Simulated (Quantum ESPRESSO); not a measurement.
# MoSe2 (P6_3/mmc): functionals and potentials for phonons, part 6 of 6

Aim: how far do the phonons of MoSe2 (P6_3/mmc) hang on the functional and the potentials?

Quantum ESPRESSO 7.5; DFT LDA, scalar-relativistic, plane waves, GBRV ultrasoft pseudopotentials.

So far. Step 19 (Zone-centre response, PBEsol, GBRV ultrasoft): The acoustic modes at Γ come out as far as 2.2 cm⁻¹ from zero, where they should vanish, a small numerical error; the Born charges miss their sum rule by 0.031 e, which is fair. Step 20 (Zone-centre analysis, PBEsol, GBRV ultrasoft): With PBEsol and GBRV ultrasoft the highest optical mode lies at 353 cm⁻¹, -1.2 % from the first level, in a cell 4.0 % larger.

The database entry behind the starting cell has ideal inner coordinates that were not refined, so it need not match the best structure at ambient conditions.

**23. The LO-TO splitting (0 0 1)**

Level of this step: DFT PBEsol, scalar-relativistic, plane waves, GBRV ultrasoft pseudopotentials (Quantum ESPRESSO).

dynmat.in reads:

```
 &input
    fildyn='g.dyn',
    asr='crystal',
    fileig='dynmat.eig',
    q(1)=0.0,
    q(2)=0.0,
    q(3)=1.0,
 /
```

Command:

```
dynmat.x -in dynmat.in > dynmat.out
```

The log of the run:

```text
[banners, grids, parts of the stress and lines that vanish by symmetry left out]
[banner, memory and clock lines left out]
Program DYNMAT v.7.5

     Reading Dynamical Matrix from file g.dyn
     ...Force constants read
     ...epsilon and Z* read
     Acoustic Sum Rule: || Z*(ASR) - Z*(orig)|| =    1.407290E-02
     Acoustic Sum Rule: ||dyn(ASR) - dyn(orig)||=    1.067943E-04

     Polarizability (A^3 units)
     multiply by 0.189495 for Clausius-Mossotti correction
       151.310283   -0.000000    0.000000
        -0.000000  151.310283    0.000000
        -0.000000   -0.000000   66.697294

     IR activities are in (D/A)^2/amu units

# mode   [cm-1]    [THz]      IR
    1     -0.00   -0.0000    0.0000
    2      0.00    0.0000    0.0000
[...]
17    352.66   10.5725    0.7683
   18    352.87   10.5789    0.0000

[end of the log left out, with the tail of the file of modes that dynmat.x writes under the same name]
```

It took 0.45 s on 1 thread of Arm Neoverse V1, shared host.

Zone-centre frequencies as printed; negative means imaginary. Modes:

```
mode  frequency (cm⁻¹)
   1                 0
   2                 0
   3                 0
   4              23.7
   5              23.7
   6             33.98
   7             167.2
   8             167.2
   9             168.4
  10             168.4
  11             240.9
  12             242.6
  13             285.5
  14             285.5
  15             285.5
  16             285.5
  17             352.7
  18             352.9
```

The field moves one mode, from 350 to 353 cm⁻¹; the others stay.

**24. The ladder**

Crystal sum rule. Levels:

```
functional      potentials  ecutwfc (Ry)  k mesh  volume (Å³/atom)  pressure (GPa)  gap (eV)  optical mode 1 (cm⁻¹)  optical mode 2 (cm⁻¹)  optical mode 3 (cm⁻¹)  optical mode 4 (cm⁻¹)  optical mode 5 (cm⁻¹)  optical mode 6 (cm⁻¹)  optical mode 7 (cm⁻¹)  optical mode 8 (cm⁻¹)  optical mode 9 (cm⁻¹)  optical mode 10 (cm⁻¹)  optical mode 11 (cm⁻¹)  optical mode 12 (cm⁻¹)  mean ε∞  CPU time (s)
       LDA  GBRV ultrasoft            40   6x6x2             19.32            0.02     0.736                  28.88                  28.88                  46.02                  169.4                  169.4                  171.3                  171.3                  243.9                  247.3                   288.9                   288.9                   289.1    14.45          3480
       PBE  GBRV ultrasoft            40   6x6x2             23.72            0.06     1.405                  -6.67                  10.43                  10.43                    162                    162                  162.1                  162.1                  235.2                  235.2                   276.6                   276.6                   276.6    11.47          4455
    PBEsol  GBRV ultrasoft            40   6x6x2             20.09            0.07     0.886                   23.7                   23.7                  33.98                  167.2                  167.2                  168.4                  168.4                  240.9                  242.6                   285.5                   285.5                   285.5    13.83          3660
```

**25. Outcome**

```yaml
space_group_after_relaxation: P6_3/mmc
volume_per_atom: 19.3 Å³
gap_on_the_k_mesh: 0.736 eV
highest_optical_zone_centre_mode_no_lo_to_term: 357.1 cm⁻¹
lowest_optical_zone_centre_mode: 28.9 cm⁻¹
highest_mode_moved_by_the_lo_to_term_probably_not_converged_in_the_k_mesh: 356.3 cm⁻¹
mean_high_frequency_dielectric_constant_probably_not_converged_in_the_k_mesh: 14.5
largest_born_charge_in_size_third_of_the_trace_probably_not_converged_in_the_k_mesh: 1.66 e
mean_static_dielectric_constant_probably_not_converged_in_the_k_mesh: 14.9
imaginary_optical_modes_at_the_zone_centre_first_level_no_q_mesh_in_this_session: none
highest_listed_optical_mode_lda_with_gbrv_ultrasoft: 289.1 cm⁻¹
highest_listed_optical_mode_pbe_with_gbrv_ultrasoft: 276.6 cm⁻¹
highest_listed_optical_mode_pbesol_with_gbrv_ultrasoft: 285.5 cm⁻¹
```

**Reading.** Counted from their means, the levels span 20.9 % in volume and 4.4 % in the highest listed mode. Levels with a larger cell give a softer mode. ε∞ runs from 11.47 to 14.45 over the levels. At the LDA level the optical modes of MoSe2 (P6_3/mmc) at the zone centre (no LO-TO term) run from 29 to 357 cm⁻¹. Along the directions run, the highest mode that the macroscopic field moves lies at 356 cm⁻¹. Lattice motion raises the mean dielectric constant from 14.45 to 14.92. ε∞, the Born charges and what follows from them are probably not converged in the k mesh. Of the 15 optical modes, 7 are Raman active alone, 5 are silent and 3 are infrared active alone; inversion symmetry keeps the two sets apart. These are harmonic frequencies at zero temperature: anharmonic shifts and linewidths and thermal expansion are left out.

Calculation against experiment:

```
                         quantity  measured  LDA GBRV ultrasoft, Quantum ESPRESSO  PBE GBRV ultrasoft, Quantum ESPRESSO  PBEsol GBRV ultrasoft, Quantum ESPRESSO
           lattice constant a (Å)     3.289                        3.247 (-1.3 %)                        3.318 (+0.9 %)                           3.267 (-0.7 %)
           lattice constant c (Å)     12.96                       12.699 (-2.0 %)                      14.924 (+15.2 %)                          13.046 (+0.7 %)
band gap (gap on the k-mesh) (eV)      1.16                       0.74 (-0.42 eV)                       1.40 (+0.24 eV)                          0.89 (-0.27 eV)
```

Measured values from pmc:4941414 (2016) and arxiv:2208.02505 (2022).

Verdict: The lattice constant a is off by -1.3 % at LDA GBRV ultrasoft, Quantum ESPRESSO: fair agreement. Of the levels listed, nearest comes PBEsol GBRV ultrasoft, Quantum ESPRESSO (-0.7 %). The lattice constant c is off by -2.0 % at LDA GBRV ultrasoft, Quantum ESPRESSO: a clear miss. Of the levels listed, nearest comes PBEsol GBRV ultrasoft, Quantum ESPRESSO (+0.7 %). The band gap is off by -0.42 eV at LDA GBRV ultrasoft, Quantum ESPRESSO. Of the levels listed, nearest comes PBE GBRV ultrasoft, Quantum ESPRESSO (+0.24 eV). Local and semilocal functionals usually give gaps below the measured ones. The computed gap is read on a k-mesh, which can miss the band edges. An optical gap can lie under the band gap by the exciton's binding. Zero-point and thermal motion shift the measured gap. The grades are ours: good and fair within 0.7 and 1.5 % for the lattice constant a and 0.8 and 2 % for the lattice constant c. Zero-point motion and thermal expansion are not in the computed lattice constants. Limits of convergence are named above.

[Host names and launcher messages were left out of these logs when they were recorded.]

[Logs are printed without paths, hosts, clocks, repeated set-up lines and the standing remarks that a program may print on its own settings, such as how far it seeks lower states.]

[Hosts, paths, dates, database ids (printed as entryN), source tags and the programs' standing remarks are cut or masked in the printed files.]
